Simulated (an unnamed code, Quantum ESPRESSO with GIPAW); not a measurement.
# Working through the 13C shielding tensor of CH4N2S

A GIPAW calculation (PBEsol, plane-wave PAW, Quantum ESPRESSO with GIPAW in a patched development version; no macroscopic shape term) gives this shielding tensor, in ppm and Cartesian axes, for one C site of CH4N2S (atom 13; CN2S; site symmetry m):

```
    -92.93        0.00        0.00
      0.00       15.64       68.71
      0.00       71.67       46.33
```

The cell is the Pmc2_1 form of a database entry, atoms relaxed, static and at 0 K.

Shifts follow from reference lines fitted to measured solids with this functional and these files. 13C: δ = (162.2 − σ), zero at TMS, fitted to 6 measured values, from C, KHCO3, Li2CO3, MgCO3, Na2CO3 and SiC, with a scatter of 0.77 ppm r.m.s., on σ without the shape term. Kinds of site that fitted badly were split off after the misses were seen, so the scatter is that of the points kept.

**Task.** Find the isotropic shielding, the principal values, span and skew, and the reduced anisotropy and asymmetry, and turn them into shifts.

1. The isotropic value is a third of the trace: (-92.93 + 15.64 + 46.33) / 3 = -10.3 ppm.

2. Line positions depend to first order on the symmetric part alone, (σ + σᵀ)/2. The antisymmetric part, at most 1.5 ppm here, drops out. Less the isotropic value, the symmetric part is

```
    -82.61        0.00        0.00
      0.00       25.96       70.19
      0.00       70.19       56.65
```

3. For this traceless matrix D, let p = tr(D²)/6 = 3427 and q = det(D)/2 = 142750. With φ = arccos(q / p^(3/2)) / 3 = 14.88°, the eigenvalues are 2√p cos(φ + 120°·m): 113.2, -30.5 and -82.6. So σ11 = -92.9, σ22 = -40.9 and σ33 = 102.8 ppm.

4. Span Ω = σ33 − σ11 = 195.8 ppm. Skew κ = 3(σ_iso − σ22)/Ω = 0.47.

5. In the Haeberlen order, zz is the value farthest from σ_iso (102.8), yy the nearest (-40.9). The reduced anisotropy is σ_zz − σ_iso = 113.2 ppm and η = (σ_yy − σ_xx)/(σ_zz − σ_iso) = 0.46.

6. On the shift scale δ = (162.2 − σ): δ_iso = 172.5 ppm, δ11 = 255.2, δ22 = 203.1, δ33 = 59.4 ppm. From the shielding alone, a static powder pattern of a rigid site has its edges at δ11 and δ33 and its peak at δ22; dipolar coupling to nearby protons would widen it unless decoupled. The line's scatter, 0.77 ppm, is the least error to expect on δ_iso.

Wall times in the study that this comes from, which may hold more runs than are used here (PBEsol, H4CSN2, 32 atoms, k-mesh 3×4×3, cutoff 55 Ry), all on 4 MPI ranks of Arm Neoverse V2, shared host:

| program | run | wall time |
| --- | --- | --- |
| Quantum ESPRESSO | SCF | 76 s |
| Quantum ESPRESSO's gipaw.x | NMR shieldings | 15 min |

Each time is that of one step. Some steps read the files of earlier runs, which need not all be listed here.

[Banner, clock, file and message-heading lines were taken out of the pw.x and gipaw.x logs.]

[Logs are printed without paths, hosts, clocks, repeated set-up lines and the standing remarks that a program may print on its own settings, such as how far it seeks lower states.]

[Hosts, paths, dates, database ids (printed as entryN), source tags and the programs' standing remarks are cut or masked in the printed files.]

[This study's Quantum ESPRESSO runs used a patched development version (8.0dev).]
